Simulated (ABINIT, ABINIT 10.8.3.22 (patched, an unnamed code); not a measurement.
# A GW chain in ABINIT: KI (Pm-3m)

How does a plane-wave GW calculation on KI (Pm-3m) run from the first input to the gap?

Calculated with ABINIT 10.8.3.22 (patched build); LDA and many-body steps on it, plane waves.

## (1) Starting point

It takes space group Pm-3m (No. 221, cubic). Conventional cell: a = 4.291 Å, b = 4.291 Å, c = 4.291 Å, α = 90.00°, β = 90.00°, γ = 90.00°. K has 8 I at 3.72 Å nearest. I has 8 K at 3.72 Å nearest. Farther neighbours and most contacts between anions are not listed.

As a file:

```cif
data_structure
_symmetry_space_group_name_H-M 'P 1'
_symmetry_Int_Tables_number 1
_cell_length_a 4.2912
_cell_length_b 4.2912
_cell_length_c 4.2912
_cell_angle_alpha 90.000
_cell_angle_beta 90.000
_cell_angle_gamma 90.000
_cell_volume 79.02
loop_
_atom_site_label
_atom_site_type_symbol
_atom_site_fract_x
_atom_site_fract_y
_atom_site_fract_z
_atom_site_occupancy
K1 K 0.00000 0.00000 0.00000 1
I2 I 0.50000 0.50000 0.50000 1
```

The cell and positions are those that the Materials Project relaxed with its own functionals (PBE, PBE+U or r2SCAN), kept fixed. This is not the form that KI usually takes at ambient conditions. Spin-orbit coupling is left out unless a step names it.

## (2) Ground state

This step: ABINIT 10.8.3.22 (patched build); DFT, LDA, plane waves, norm-conserving pseudopotentials.

The ground-state density comes first.

run.abi

```
acell 3*1.0 Angstrom
rprim 
  4.291196660000 0.000000000000 0.000000000000
  0.000000000000 4.291196660000 0.000000000000
  0.000000000000 0.000000000000 4.291196660000
ntypat 2
znucl 19 53
natom 2
typat 1 2
xred 
  0.000000000000 0.000000000000 0.000000000000
  0.500000000000 0.500000000000 0.500000000000
pp_dirpath "pseudos"
pseudos "K.upf, I.upf"
ecut 32
ngkpt 6 6 6
nshiftk 1
shiftk 0 0 0
kptopt 1
chksymbreak 0
nband 13
occopt 1
tolvrs 1e-10
nstep 60
prtwf 0
optforces 0
optstress 0
indata_prefix "in"
outdata_prefix "out"
tmpdata_prefix "tmp"
```

Started as:

```sh
$ abinit run.abi > log
```

Numbers of over 12 decimals in the logs are rounded to 6 here.

What it wrote:

```text
.Version 10.8.3.22 of ABINIT. v10.8.2 released Aug 2026.

 Symmetries : space group Pm -3 m (#221); Bravais cP (primitive cubic)
================================================================================
 Values of the parameters that define the memory need of the present run
     intxc =       0    ionmov =       0      iscf =       7    lmnmax =       6
     lnmax =       6     mgfft =      45  mpssoang =       3    mqgrid =    3001
     natom =       2  nloc_mem =       1    nspden =       1   nspinor =       1
    nsppol =       1      nsym =      48    n1xccc =    2501    ntypat =       2
    occopt =       1   xclevel =       1
-    mband =          13        mffmem =           1         mkmem =          20
       mpw =        4633          nfft =       91125          nkpt =          20
================================================================================
  Rough estimation (10% accuracy) of disk space for files :
================================================================================

--------------------------------------------------------------------------------
------------- Echo of variables that govern the present computation ------------
--------------------------------------------------------------------------------
 -outvars: echo values of preprocessed input variables --------
            acell      1.8897261259E+00  1.8897261259E+00  1.8897261259E+00 Bohr

      chksymbreak           0
             ecut      3.20000000E+01 Hartree
-          fftalg         112

              ixc       -1012
              kpt      0.00000000E+00  0.00000000E+00  0.00000000E+00
                       1.66666667E-01  0.00000000E+00  0.00000000E+00
                       3.33333333E-01  0.00000000E+00  0.00000000E+00
                       5.00000000E-01  0.00000000E+00  0.00000000E+00
                       1.66666667E-01  1.66666667E-01  0.00000000E+00
                       3.33333333E-01  1.66666667E-01  0.00000000E+00
                       5.00000000E-01  1.66666667E-01  0.00000000E+00
                       3.33333333E-01  3.33333333E-01  0.00000000E+00
                       5.00000000E-01  3.33333333E-01  0.00000000E+00
   [... 9 further rows ...]
                       5.00000000E-01  5.00000000E-01  3.33333333E-01
                       5.00000000E-01  5.00000000E-01  5.00000000E-01
         kptrlatt        6    0    0      0    6    0      0    0    6
          kptrlen      4.86551186E+01
P           mkmem          20
            natom           2
            nband          13
            ngfft          45      45      45
             nkpt          20
            nstep          60
             nsym          48
           ntypat           2
              occ      2.000000  2.000000  2.000000  2.000000  2.000000  2.000000
                       2.000000  2.000000  0.000000  0.000000  0.000000  0.000000
                       0.000000
        optforces           0
        optstress           0
            prtwf           0
            rprim      4.2911966600E+00  0.0000000000E+00  0.0000000000E+00
[...]
spgroup         221

           tolvrs      1.00000000E-10

             xred      0.0000000000E+00  0.0000000000E+00  0.0000000000E+00
[...]
znucl       19.00000   53.00000

================================================================================

 chkinp: Checking input parameters for consistency.

================================================================================
== DATASET  1 ==================================================================
-   mpi_nproc: 1, omp_nthreads: -1 (-1 if OMP is not activated)

--- !DatasetInfo
iteration_state: {dtset: 1, }
dimensions: {natom: 2, nkpt: 20, mband: 13, nsppol: 1, nspinor: 1, nspden: 1, mpw: 4633, }
cutoff_energies: {ecut:  32.0, pawecutdg:  -1.0, }
electrons: {nelect:   1.60000000E+01, charge:   0.00000000E+00, occopt:   1.00000000E+00, tsmear:   1.00000000E-02, }

 Real(R)+Recip(G) space primitive vectors, cartesian coordinates (Bohr,Bohr^-1):
 R(1)=  8.1091864  0.0000000  0.0000000  G(1)=  0.1233169  0.0000000  0.0000000
 R(2)=  0.0000000  8.1091864  0.0000000  G(2)=  0.0000000  0.1233169  0.0000000
 R(3)=  0.0000000  0.0000000  8.1091864  G(3)=  0.0000000  0.0000000  0.1233169
 Unit cell volume ucvol=  5.3325122E+02 bohr^3
 Angles (23,13,12)=  9.00000000E+01  9.00000000E+01  9.00000000E+01 degrees

 getcut: wavevector=  0.0000  0.0000  0.0000  ngfft=  45  45  45
         ecut(hartree)=     32.000   => boxcut(ratio)=   2.13076

--- Pseudopotential description ------------------------------------------------
- K Generated using ONCVPSP code by D. R. Hamann
- 19.00000   9.00000  180309                  znucl, zion, pspdat
12 -1012 2 -1 2170                            pspcod,pspxc,lmax,lloc,mmax
     nproj     2     2     2
  pspatm : epsatm=    8.21740868
         --- l  ekb(1:nproj) -->
[...]
pspatm: atomic psp has been read  and splines computed

- I Generated using ONCVPSP code by D. R. Hamann
- 53.00000   7.00000  180309                  znucl, zion, pspdat
12 -1012 2 -1 1182                            pspcod,pspxc,lmax,lloc,mmax
     nproj     2     2     2
  pspatm : epsatm=   17.18700033
         --- l  ekb(1:nproj) -->
[...]
2    4.094654    0.714134
 pspatm: atomic psp has been read  and splines computed

   4.06470544E+02                                ecore*ucvol(ha*bohr**3)
--------------------------------------------------------------------------------

_setup2: Arith. and geom. avg. npw (full set) are    4611.162    4611.150

================================================================================

--- !BeginCycle
iteration_state: {dtset: 1, }
solver: {iscf: 7, nstep: 60, nline: 4, wfoptalg: 0, }
tolerances: {tolvrs: 1.00E-10, }

     iter   Etot(hartree)      deltaE(h)  residm     vres2
 ETOT  1  -43.024392474786    -4.302E+01 2.953E-02 4.489E+01
 ETOT  2  -43.040576178116    -1.618E-02 6.782E-03 2.387E+00
 ETOT  3  -43.040683399655    -1.072E-04 2.536E-03 1.878E-01
 ETOT  4  -43.040690849168    -7.450E-06 9.200E-04 1.192E-02
 ETOT  5  -43.040691505800    -6.566E-07 1.077E-03 2.637E-04
 ETOT  6  -43.040691536720    -3.092E-08 3.488E-04 3.639E-06
 ETOT  7  -43.040691536910    -1.903E-10 5.752E-04 5.497E-08
 ETOT  8  -43.040691536917    -6.430E-12 2.284E-04 2.014E-09
 ETOT  9  -43.040691536918    -1.535E-12 4.090E-04 5.708E-11

 At SCF step    9       vres2   =  5.71E-11 < tolvrs=  1.00E-10 =>converged.

--- !ResultsGS
iteration_state: {dtset: 1, }
comment   : Summary of ground state results
lattice_vectors:
- [  8.1091864,   0.0000000,   0.0000000, ]
- [  0.0000000,   8.1091864,   0.0000000, ]
- [  0.0000000,   0.0000000,   8.1091864, ]
lattice_lengths: [   8.10919,    8.10919,    8.10919, ]
lattice_angles: [ 90.000,  90.000,  90.000, ] # degrees, (23, 13, 12)
lattice_volume:   5.3325122E+02
convergence: {deltae: -1.535E-12, res2:  5.708E-11, residm:  4.090E-04, diffor:  0.000E+00, }
etotal    :  -4.30406915E+01
entropy   :   0.00000000E+00
fermie    :   4.82484516E-02
cartesian_stress_tensor: null
pressure_GPa: null
xred      :
- [  0.0000E+00,   0.0000E+00,   0.0000E+00,  K]
- [  5.0000E-01,   5.0000E-01,   5.0000E-01,  I]
cartesian_forces: null
force_length_stats: {min: null, max: null, mean: null, }

 Integrated electronic density in atomic spheres:
 ------------------------------------------------
 Atom  Sphere_radius  Integrated_density
    1        2.00000          6.90475493
    2        2.00000          2.94560272
================================================================================

 ----iterations are completed or convergence reached----

 Mean square residual over all n,k,spin=   53.228E-07; max=  40.904E-05
 reduced coordinates (array xred) for    2 atoms
       0.000000000000      0.000000000000      0.000000000000
       0.500000000000      0.500000000000      0.500000000000
 rms dE/dt=  0.0000E+00; max dE/dt=  0.0000E+00; dE/dt below (all hartree)
    1       0.000000000000      0.000000000000      0.000000000000
    2       0.000000000000      0.000000000000      0.000000000000

 cartesian coordinates (angstrom) at end:
    1      0.000000     0.000000     0.000000
    2      2.145598     2.145598     2.145598
 length scales=  1.889726125908  1.889726125908  1.889726125908 bohr
              =  1.000000000000  1.000000000000  1.000000000000 angstroms
 prteigrs : about to open file out_EIG
 Fermi (or HOMO) energy (hartree) =   0.04825   Average Vxc (hartree)=  -0.30093
 Eigenvalues (hartree) for nkpt=  20  k points:
 kpt#   1, nband= 13, wtk=  0.00463, kpt=  0.0000  0.0000  0.0000 (reduced coord)
  -1.01904   -0.41802   -0.41802   -0.41802   -0.36608    0.03471    0.03471    0.03471
   0.15790    0.21593    0.21593    0.35111    0.35111
 prteigrs : prtvol=0 or 1, do not print more k-points.

--- !EnergyTerms
iteration_state     : {dtset: 1, }
comment             : Components of total free energy in Hartree
kinetic             :  1.34097674024351E+01
hartree             :  8.49133841721101E+00
xc                  : -1.02034606461527E+01
Ewald energy        : -2.89728573910438E+01
psp_core            :  7.62249630349813E-01
local_psp           : -3.28389871926397E+01
non_local_psp       :  6.31125824292217E+00
total_energy        : -4.30406915369181E+01
total_energy_eV     : -1.17119688170520E+03
band_energy         : -5.22618761121202E+00

== END DATASET(S) ==============================================================
================================================================================

 -outvars: echo values of variables after computation  --------
           etotal     -4.3040691537E+01
            nband          13
             nkpt          20
          spgroup         221
 [... the other variables as echoed above ...]

 Calculation completed.
```

Elapsed: 26 s, on 1 MPI rank of Arm Neoverse V2, shared host; peak memory 0.09 GiB.

This step gave:

| Property | Result |
| --- | --- |
| total energy | -1171.1969 eV |
| gap | 2.984 eV |
| k of the valence top | 0.5, 0.5, 0 |
| k of the conduction bottom | 0, 0, 0 |
| least direct gap | 3.352 eV |

The gap is indirect, with the least direct gap 0.37 eV higher.

[end of part 1 of 3]

[Paths, hosts, dates, memory and timing lines, banners, echoed tables and standing remarks are left out of the program output.]

[Logs are printed without paths, hosts, clocks, repeated set-up lines and the standing remarks that a program may print on its own settings, such as how far it seeks lower states.]

[Runs of the session that timed out or met a known fault of the program may be left out.]

[Hosts, paths, dates, database ids (printed as entryN), source tags and the programs' standing remarks are cut or masked in the printed files.]

[G0W0 gaps are taken among the corrected bands and points alone; a level outside them can change the order at an edge.]

[Where the unnamed code stands beside ABINIT at settings called matched, ABINIT's density can come from a denser mesh and the files from another edition; pairs whose starting gaps differed by over 0.03 eV were left out, so agreement reads better than it is.]
